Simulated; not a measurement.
# The substitutional impurity Sn_Si in SiO2 (P3_121) at charge 0

Aim: the structure, spin and electronic states of Sn_Si in SiO2 (P3_121) with charge 0. The model is a cell of 72 host atoms with 1 Si taken out and 1 Sn put in.

Method: plane-wave PAW DFT, r2SCAN; relaxation and single points of a defect supercell.

## 1. The starting structure

The cell holds 72 atoms: 23 Si, 48 O and 1 Sn. Its edges and angles: a = 9.842 Å, b = 9.842 Å, c = 10.833 Å, α = 90.0°, β = 90.0°, γ = 120.0°. It derives from SiO2 (space group P3_121). Nearest the centre at fractional (0.266, 0.266, 0.500): Sn10 at 0.00 Å, O9 at 1.61 Å, O14 at 1.61 Å, O16 at 1.62 Å, O4 at 1.62 Å, Si30 at 3.06 Å, Si38 at 3.06 Å, Si12 at 3.06 Å.

Screening for the image-charge correction: ε∞ = (2.49, 2.49, 2.52), ε0 = (4.64, 4.64, 4.86), computed on the host (DFPT, PBEsol, on the r2SCAN cell), and a cell off the functional's own equilibrium shifts the ionic part.

The cell's shortest repeat is 9.8 Å.

## 2. Relaxation, r2SCAN

Random displacements of about 0.05 Å break the site symmetry at the start, so that the relaxation can reach a distorted minimum if there is one. Forces are taken at one point at (¼, ¼, ¼).

File q0.relax/input.yaml:

```yaml
crystal:
  lattice:
    - [9.84220413, 0.0, 0.0]
    - [-4.92110207, 8.52359881, 0.0]
    - [0.0, 0.0, 10.83306953]
  atoms:
    - { symbol: Si, position: [0.26551436, 0.26551436, 0.0] }
    - { symbol: Si, position: [0.0, 0.23448564, 0.33333333] }
    - { symbol: Si, position: [0.23448564, 0.0, 0.16666667] }
    - { symbol: O, position: [0.13451903, 0.2066065, 0.39229212] }
    - { symbol: O, position: [0.2933935, 0.42791253, 0.05895878] }
    - { symbol: O, position: [0.07208747, 0.36548097, 0.22562545] }
    - { symbol: O, position: [0.2066065, 0.13451903, 0.10770788] }
    - { symbol: O, position: [0.36548097, 0.07208747, 0.27437455] }
    - { symbol: O, position: [0.42791253, 0.2933935, 0.44104122] }
    - { symbol: Sn, position: [0.26551436, 0.26551436, 0.5] }
    - { symbol: Si, position: [0.0, 0.23448564, 0.83333333] }
    - { symbol: Si, position: [0.23448564, 0.0, 0.66666667] }
    - { symbol: O, position: [0.13451903, 0.2066065, 0.89229212] }
    - { symbol: O, position: [0.2933935, 0.42791253, 0.55895878] }
    - { symbol: O, position: [0.07208747, 0.36548097, 0.72562545] }
    - { symbol: O, position: [0.2066065, 0.13451903, 0.60770788] }
    - { symbol: O, position: [0.36548097, 0.07208747, 0.77437455] }
    - { symbol: O, position: [0.42791253, 0.2933935, 0.94104122] }
    - { symbol: Si, position: [0.26551436, 0.76551436, 0.0] }
    - { symbol: Si, position: [0.0, 0.73448564, 0.33333333] }
    - { symbol: Si, position: [0.23448564, 0.5, 0.16666667] }
    - { symbol: O, position: [0.13451903, 0.7066065, 0.39229212] }
    - { symbol: O, position: [0.2933935, 0.92791253, 0.05895878] }
    - { symbol: O, position: [0.07208747, 0.86548097, 0.22562545] }
    - { symbol: O, position: [0.2066065, 0.63451903, 0.10770788] }
    - { symbol: O, position: [0.36548097, 0.57208747, 0.27437455] }
    - { symbol: O, position: [0.42791253, 0.7933935, 0.44104122] }
    - { symbol: Si, position: [0.26551436, 0.76551436, 0.5] }
    - { symbol: Si, position: [0.0, 0.73448564, 0.83333333] }
    - { symbol: Si, position: [0.23448564, 0.5, 0.66666667] }
    - { symbol: O, position: [0.13451903, 0.7066065, 0.89229212] }
    - { symbol: O, position: [0.2933935, 0.92791253, 0.55895878] }
    - { symbol: O, position: [0.07208747, 0.86548097, 0.72562545] }
    - { symbol: O, position: [0.2066065, 0.63451903, 0.60770788] }
    - { symbol: O, position: [0.36548097, 0.57208747, 0.77437455] }
    - { symbol: O, position: [0.42791253, 0.7933935, 0.94104122] }
    - { symbol: Si, position: [0.76551436, 0.26551436, 0.0] }
    - { symbol: Si, position: [0.5, 0.23448564, 0.33333333] }
    - { symbol: Si, position: [0.73448564, 0.0, 0.16666667] }
    - { symbol: O, position: [0.63451903, 0.2066065, 0.39229212] }
    - { symbol: O, position: [0.7933935, 0.42791253, 0.05895878] }
    - { symbol: O, position: [0.57208747, 0.36548097, 0.22562545] }
    - { symbol: O, position: [0.7066065, 0.13451903, 0.10770788] }
    - { symbol: O, position: [0.86548097, 0.07208747, 0.27437455] }
    - { symbol: O, position: [0.92791253, 0.2933935, 0.44104122] }
    - { symbol: Si, position: [0.76551436, 0.26551436, 0.5] }
    - { symbol: Si, position: [0.5, 0.23448564, 0.83333333] }
    - { symbol: Si, position: [0.73448564, 0.0, 0.66666667] }
    - { symbol: O, position: [0.63451903, 0.2066065, 0.89229212] }
    - { symbol: O, position: [0.7933935, 0.42791253, 0.55895878] }
    - { symbol: O, position: [0.57208747, 0.36548097, 0.72562545] }
    - { symbol: O, position: [0.7066065, 0.13451903, 0.60770788] }
    - { symbol: O, position: [0.86548097, 0.07208747, 0.77437455] }
    - { symbol: O, position: [0.92791253, 0.2933935, 0.94104122] }
    - { symbol: Si, position: [0.76551436, 0.76551436, 0.0] }
    - { symbol: Si, position: [0.5, 0.73448564, 0.33333333] }
    - { symbol: Si, position: [0.73448564, 0.5, 0.16666667] }
    - { symbol: O, position: [0.63451903, 0.7066065, 0.39229212] }
    - { symbol: O, position: [0.7933935, 0.92791253, 0.05895878] }
    - { symbol: O, position: [0.57208747, 0.86548097, 0.22562545] }
    - { symbol: O, position: [0.7066065, 0.63451903, 0.10770788] }
    - { symbol: O, position: [0.86548097, 0.57208747, 0.27437455] }
    - { symbol: O, position: [0.92791253, 0.7933935, 0.44104122] }
    - { symbol: Si, position: [0.76551436, 0.76551436, 0.5] }
    - { symbol: Si, position: [0.5, 0.73448564, 0.83333333] }
    - { symbol: Si, position: [0.73448564, 0.5, 0.66666667] }
    - { symbol: O, position: [0.63451903, 0.7066065, 0.89229212] }
    - { symbol: O, position: [0.7933935, 0.92791253, 0.55895878] }
    - { symbol: O, position: [0.57208747, 0.86548097, 0.72562545] }
    - { symbol: O, position: [0.7066065, 0.63451903, 0.60770788] }
    - { symbol: O, position: [0.86548097, 0.57208747, 0.77437455] }
    - { symbol: O, position: [0.92791253, 0.7933935, 0.94104122] }
  host:
    repeats: [2, 2, 2]
    atoms:
      - { symbol: Si, position: [0.53102872, 0.53102872, 0.0] }
      - { symbol: Si, position: [0.0, 0.46897128, 0.66666667] }
      # ... 7 more atoms of the perfect host
basis:
  ecutwfc: 500
  xc_grid: 2
hamiltonian:
  xc: r2scan
  pseudopotentials: { kind: paw, paw: { folder: soft_1 } }
kpoints:
  mp_grid: { grid: [1, 1, 1], shift: [0.25, 0.25, 0.25] }
scf:
  occupations: { method: fixed }
  max_iter: 80
output:
  forces: true
  charged_corrections:
    epsilon: [2.49, 2.49, 2.52]
    static_epsilon: [4.64, 4.64, 4.86]
    defect_position: [0.265514, 0.265514, 0.5]
relax:
  f_tol: 0.02
  max_steps: 80
  random_displacement: { amplitude: 0.05, seed: 6184 }
checkpoint:
  write: "../q0.relax.run"
  compress: false
  write_wavefunctions: true
  write_every: 100000
```

The run is started by

```console
dft run input.yaml --threads 4 --pin off --max-ram 15073MiB --backend cpu --events-out ev --progress --plain --runs-dir out
```

Numbers of over 12 decimals in the logs are rounded to 6 here.

Output:

```text
[... repeated set-up lines and file paths are left out, and long positions are rounded to six places ...]
Engine: dft, aarch64-unknown-linux-gnu
Pseudopotentials: kind: paw
Pseudopotential: Si, paw, valence charge 4, recommended cutoff 500 eV (meta_gga), soft_1/Si.paw
Pseudopotential: O, paw, valence charge 6, recommended cutoff 500 eV (meta_gga), soft_1/O.paw
Pseudopotential: Sn, paw, valence charge 14, recommended cutoff 500 eV (meta_gga), soft_1/Sn.paw
Functional definition: r2SCAN
  parameter k0 = 0.174
  parameter k1 = 0.065
  parameter a1 = 4.9479
  exchange = r2scan_x(k0 = k0, k1 = k1, a1 = a1)
  correlation = r2scan_c
Crystal: 72 atoms, lattice volume = 908.797 Å³
Basis set: ecut = 500 eV, 23025 PW (Γ), exchange–correlation on 144×144×160 points (8 copies of the dense FFT grid, shifted against one another)
Bands: 269, of which v1, the nominal top of the filled ones, is band 197 counted from 1 (196 counted from 0)
Symmetry: 1 space group operations
k-points: 1
Non-local potential: Si, projectors of the file, l = 0: 2, l = 1: 2, l = 2: 1
Non-local potential: O, projectors of the file, l = 0: 2, l = 1: 2, l = 2: 1
Non-local potential: Sn, projectors of the file, l = 0: 2, l = 1: 2, l = 2: 2, l = 3: 1
PAW form: soft (Blöchl's): semilocal exchange-correlation on the pseudo side does not see the compensation charge
PAW frozen core: Si, regenerated for the run's functional (the file was generated under x = pbe(κ = 0.804, μ = 0.219515), c = pbe(β = 0.066725))
PAW frozen core: O, regenerated for the run's functional (the file was generated under x = pbe(κ = 0.804, μ = 0.219515), c = pbe(β = 0.066725))
PAW frozen core: Sn, regenerated for the run's functional (the file was generated under x = pbe(κ = 0.804, μ = 0.219515), c = pbe(β = 0.066725))
PAW one-centre angular grid: Si, 302 points (default); XC on 160 Gauss nodes
PAW one-centre angular grid: O, 302 points (default); XC on 160 Gauss nodes
PAW one-centre angular grid: Sn, 590 points (default); XC on 160 Gauss nodes
Initial density: superposition of atomic densities (chi_scale 0.1, normalization cell, long waves kept (reshape's long-wave potential 0.38 eV rms))
Initial wavefunctions: pseudopotential atomic-orbital guess
Functional: x = r2scan, c = r2scan; τ floored in thin density (d = 2e-4 eV/Å³)
SCF iter   1: F=—  HF=-48138.070153 eV  |F-HF|=—  |Δ(HF+E_count)|=         —  Δρ=1.33e-1  dr2=1.48e2  dr2_τ=1.71e1  ethr=3.10e-3  ⟨swp⟩=5.0  Hψ=1022  notcnv=0  defer=70
preconditioner: auto → Resta (q_TF=auto, 2.374 Å⁻¹)  ε∞=2.6  [insulator: Δε(μ)=6.960 eV  Ē_g=19.444 eV  n_scr=212 (ndim 8)  ℏωp=24.3 eV  f_vac=0.004  ε∞_Penn≈2.6]
SCF iter   2: F=—  HF=-48102.632506 eV  |F-HF|=—  |Δ(HF+E_count)|=    3.54e1  Δρ=4.42e-2  dr2=9.64e0  dr2_τ=2.89e0  ethr=3.10e-3  ⟨swp⟩=3.0  Hψ=626  notcnv=0  defer=69
SCF iter   3: F=—  HF=-48105.357097 eV  |F-HF|=—  |Δ(HF+E_count)|=    2.72e0  Δρ=2.15e-2  dr2=2.38e0  dr2_τ=1.66e-1  ethr=2.45e-3  ⟨swp⟩=3.0  Hψ=282  notcnv=0  defer=69
SCF iter   4: F=—  HF=-48105.751514 eV  |F-HF|=—  |Δ(HF+E_count)|=   3.94e-1  Δρ=2.55e-3  dr2=4.11e-2  dr2_τ=7.27e-3  ethr=6.04e-4  ⟨swp⟩=3.0  Hψ=302  notcnv=0  defer=70
SCF iter   5: F=—  HF=-48105.762557 eV  |F-HF|=—  |Δ(HF+E_count)|=   1.10e-2  Δρ=1.07e-3  dr2=7.49e-3  dr2_τ=9.68e-4  ethr=1.04e-5  ⟨swp⟩=3.0  Hψ=478  notcnv=0  defer=70
SCF iter   6: F=—  HF=-48105.766145 eV  |F-HF|=—  |Δ(HF+E_count)|=   3.59e-3  Δρ=3.71e-4  dr2=9.67e-4  dr2_τ=1.22e-4  ethr=1.90e-6  ⟨swp⟩=3.0  Hψ=401  notcnv=0  defer=70
SCF iter   7: F=—  HF=-48105.766456 eV  |F-HF|=—  |Δ(HF+E_count)|=   3.11e-4  Δρ=6.58e-5  dr2=3.62e-5  dr2_τ=4.39e-6  ethr=2.45e-7  ⟨swp⟩=2.0  Hψ=398  notcnv=0  defer=70
SCF iter   8: F=-48105.766501 eV  HF=-48105.766501 eV  |F-HF|=6.02e-8  |Δ(HF+E_count)|=   4.44e-5  Δρ=3.02e-5  dr2=6.27e-6  dr2_τ=7.10e-7  ethr=2.54e-9  ⟨swp⟩=5.0  Hψ=993  notcnv=0
SCF 1 converged in 8 iterations: F = -48105.766501 eV  dr2 = 6.27e-6
  greatest PAW one-centre occupation: 0.996 electrons in one spin orbital (limit 2), on the Sn atom at site 9 (counted from 0), in its partial waves of l = 2
relax step   1: F+E_penalty+E_count = -48105.76650058 eV  Δ(F+E_penalty+E_count) = +0.000e0 eV  max|allowed force component| = 1.983e1 eV/Å  Δτ_max = 0.0000 Å  (8 SCF iters, dr2 threshold 1.00e-5 eV, accepted)
[... the SCF cycles and remarks between the steps are left out from here to the last step ...]
relax step   2: F+E_penalty+E_count = -48114.23382109 eV  Δ(F+E_penalty+E_count) = -8.467e0 eV  max|allowed force component| = 5.017e0 eV/Å  Δτ_max = 0.1948 Å  (6 SCF iters, dr2 threshold 1.00e-4 eV, accepted)
relax step   3: F+E_penalty+E_count = -48116.49997021 eV  Δ(F+E_penalty+E_count) = -2.266e0 eV  max|allowed force component| = 1.721e0 eV/Å  Δτ_max = 0.2000 Å  (7 SCF iters, dr2 threshold 1.00e-4 eV, accepted)
relax step   4: F+E_penalty+E_count = -48116.93738902 eV  Δ(F+E_penalty+E_count) = -4.374e-1 eV  max|allowed force component| = 1.586e-1 eV/Å  Δτ_max = 0.1328 Å  (6 SCF iters, dr2 threshold 1.00e-4 eV, accepted)
relax step   5: F+E_penalty+E_count = -48116.94481739 eV  Δ(F+E_penalty+E_count) = -7.428e-3 eV  max|allowed force component| = 1.041e-1 eV/Å  Δτ_max = 0.0748 Å  (7 SCF iters, dr2 threshold 1.57e-6 eV, accepted)
relax step   6: F+E_penalty+E_count = -48116.95229616 eV  Δ(F+E_penalty+E_count) = -7.479e-3 eV  max|allowed force component| = 1.203e-2 eV/Å  Δτ_max = 0.0412 Å  (7 SCF iters, dr2 threshold 6.77e-7 eV, accepted)
iter 1 solved again at ethr=7.62e-11 eV; its pass at ethr=3.10e-3 eV (dr2=3.00e-7 eV) is discarded
SCF iter   1: F=—  HF=-48116.952296 eV  |F-HF|=—  |Δ(HF+E_count)|=         —  Δρ=6.78e-6  dr2=2.99e-7  dr2_τ=3.25e-8  ethr=7.62e-11  ⟨swp⟩=1.0  Hψ=612  notcnv=0  defer=68
SCF iter   2: F=-48116.952296 eV  HF=-48116.952296 eV  |F-HF|=1.45e-8  |Δ(HF+E_count)|=   3.13e-8  Δρ=2.15e-6  dr2=3.67e-8  dr2_τ=6.73e-9  ethr=2.54e-11  ⟨swp⟩=4.0  Hψ=1009  notcnv=0
SCF 7 converged in 2 iterations: F = -48116.952296 eV  dr2 = 3.67e-8
relax step   7: F+E_penalty+E_count = -48116.95229628 eV  Δ(F+E_penalty+E_count) = -1.253e-7 eV  max|allowed force component| = 1.195e-2 eV/Å  Δτ_max = 0.0000 Å  (2 SCF iters, accepted)
NSCF: frozen V_eff on 1 k-points
the band table was solved once a step of the walk had ended and its energy, with any forces and stress, was formed, with the checks that follow a solve (1485 applications of the Hamiltonian). They found nothing against the state; [...]
iter 1 solved again at ethr=9.34e-12 eV; its pass at ethr=3.10e-3 eV (dr2=3.68e-8 eV) is discarded
SCF iter   1: F=—  HF=-48116.952296 eV  |F-HF|=—  |Δ(HF+E_count)|=         —  Δρ=2.15e-6  dr2=3.68e-8  dr2_τ=6.76e-9  ethr=9.34e-12  ⟨swp⟩=1.0  Hψ=749  notcnv=0
SCF iter   2: F=-48116.952296 eV  HF=-48116.952296 eV  |F-HF|=8.98e-9  |Δ(HF+E_count)|=   1.15e-8  Δρ=1.13e-6  dr2=1.27e-8  dr2_τ=5.63e-10  ethr=9.34e-12  ⟨swp⟩=4.0  Hψ=670  notcnv=0
SCF 8 converged in 2 iterations: F = -48116.952296 eV  dr2 = 1.27e-8
NSCF: frozen V_eff on 1 k-points
the band table was solved once a step of the walk had ended and its energy, with any forces and stress, was formed, with the checks that follow a solve (942 applications of the Hamiltonian). They found nothing against the state; [...]
SCF converged after 2 iterations
Free energy (F): -48116.952296 eV
Harris-Foulkes:  -48116.952296 eV  (|F-HF|=8.98e-9)
Internal energy: -48116.952296 eV  (E = F + TS)
E sigma→0 (E₀):  -48116.952296 eV
Fermi energy:    2.207499 eV
--- Per-component energies (eV) ---
  E_band       = -2012.453874
  E_kinetic    = 9521.081250
  E_local      = -24673.515315  (includes V_loc(G=0)·N_el)
  E_nonlocal   = 3116.534979
  E_hartree    = 9245.848532
  E_xc         = -4782.123953
  E_vxc        = -6253.280175  (∫ρ·V_xc dr)
  E_paw        = -24284.012640  (= ΣΔE_a)
  E_vpaw       = -2606.459934  (= ΣTr[D̂ρ^β])
  E_aug_tail   = 0.013601  (compensation charges beyond the density's cutoff)
  E_vtau       = 391.475470  (kinetic-family band-sum trace: ∫τ·v_τ [+ j·A + Jᵃ·Aᵃ] dr)
  E_ewald      = -16258.222937
  E_core_change = -2.555814  (= ΣΔE_core)
  E_smearing   = -0.000000  (= −TS)
  E_closure    = 0.000000  (closes the sum)
  Σ components = -48116.952296   (vs F -48116.952296, Δ=0.00e0)
--- Forces (eV/Å), atoms counted from 1 ---
  atom   1  Si     0.00268887     0.00077237    -0.00010372
  atom   2  Si    -0.00620543    -0.00215711    -0.00717728
  [... 1 atom left out ...]
  atom   4  O      0.00004948     0.00767384    -0.00482921
  [... 4 atoms left out ...]
  atom   9  O      0.01105048    -0.00052577    -0.00325178
  atom  10  Sn    -0.00510173    -0.00763311    -0.00001445
  [... 1 atom left out ...]
  atom  12  Si     0.00002138    -0.00375528     0.00640533
  [... 1 atom left out ...]
  atom  14  O     -0.01193877     0.00488504     0.00415071
  [... 1 atom left out ...]
  atom  16  O      0.00833242     0.00330653     0.00372616
  [... 13 atoms left out ...]
  atom  30  Si     0.00280986     0.00143106    -0.00049482
  [... 1 atom left out ...]
  atom  32  O      0.00575399     0.00361910    -0.00372705
  [... 5 atoms left out ...]
  atom  38  Si     0.00243723     0.00248349    -0.00127364
  [... 34 atoms left out ...]
  max |Σ_I F_I| component: 4.11e-4 eV/Å
--- Band table (eV) ---
  k-point 0: bands = ["-18.5631", "-18.5395", "-18.5101", "-17.9299", [... 261 left out ...] "15.0159", "15.0555", "15.1612", "15.2133"]
--- Relaxed structure (7 steps of the walk, 7 accepted, 0 SCFs on fresh bases) ---
  F+E_penalty+E_count = -48116.95229628 eV   max|allowed force component| = 1.195e-2 eV/Å
  atoms:
    - { symbol: Si, position: [0.271701, 0.271311, 0.000260] }
    - { symbol: Si, position: [-0.002460, 0.228641, 0.324464] }
    [... 1 atom left out ...]
    - { symbol: O, position: [0.133844, 0.192831, 0.364994] }
    [... 4 atoms left out ...]
    - { symbol: O, position: [0.475265, 0.307513, 0.443762] }
    - { symbol: Sn, position: [0.278595, 0.278213, 0.500394] }
    [... 1 atom left out ...]
    - { symbol: Si, position: [0.229137, -0.002833, 0.676172] }
    [... 1 atom left out ...]
    - { symbol: O, position: [0.308624, 0.475179, 0.557023] }
    [... 1 atom left out ...]
    - { symbol: O, position: [0.193183, 0.133426, 0.635774] }
    [... 13 atoms left out ...]
    - { symbol: Si, position: [0.232614, 0.518327, 0.671670] }
    [... 1 atom left out ...]
    - { symbol: O, position: [0.289440, 0.941350, 0.556930] }
    [... 5 atoms left out ...]
    - { symbol: Si, position: [0.518487, 0.231936, 0.328885] }
    [... 34 atoms left out ...]
```

The job ended after 2.7 min (4 threads of Arm Neoverse V1, shared host; peak memory 2.2 GiB; 10 min of CPU time).

Relaxation path:

| step | energy less that of the first step (eV) | largest force component (eV/Å) |
| --- | --- | --- |
| 1 | 0.0000 | 19.8287 |
| 2 | -8.4673 | 5.0168 |
| 3 | -10.7335 | 1.7208 |
| 4 | -11.1709 | 0.1586 |
| 5 | -11.1783 | 0.1041 |
| 6 | -11.1858 | 0.0120 |
| 7 | -11.1858 | 0.0120 |

The atoms that moved most (Å, from the sites as typed, ahead of the random displacement, the mean shift of all atoms taken out):

| atom | dx | dy | dz | length |
| --- | --- | --- | --- | --- |
| O14 | -0.088 | 0.401 | -0.024 | 0.411 |
| O9 | 0.392 | 0.118 | 0.026 | 0.410 |
| O16 | -0.132 | -0.011 | 0.301 | 0.329 |
| O4 | 0.056 | -0.119 | -0.299 | 0.327 |
| O40 | 0.224 | -0.046 | -0.131 | 0.263 |
| O34 | -0.151 | 0.171 | 0.129 | 0.262 |
| Si30 | -0.114 | 0.154 | 0.051 | 0.198 |
| Si38 | 0.189 | -0.024 | -0.051 | 0.198 |

The largest force component ends at 0.0120 eV/Å, within the tolerance of 0.02 eV/Å. The energy fell by 11.19 eV, counted from the randomly displaced start.

Neighbours of Sn10 at the end:

| atom | distance (Å) |
| --- | --- |
| O9 | 1.910 |
| O14 | 1.910 |
| O4 | 1.921 |
| O16 | 1.921 |
| Si12 | 3.189 |
| Si2 | 3.189 |
| Si30 | 3.210 |
| Si38 | 3.211 |

[end of part 1 of 2]

[Logs are printed without paths, hosts, clocks, repeated set-up lines and the standing remarks that a program may print on its own settings, such as how far it seeks lower states.]

[Hosts, paths, dates, database ids (printed as entryN), source tags and the programs' standing remarks are cut or masked in the printed files.]

[A defect's name tells the site on which it was built; relaxed atoms can leave that site.]

[For some hosts the program warned that the k-mesh of the response run may be too coarse for force constants and the static dielectric constant; such warnings are not shown here.]
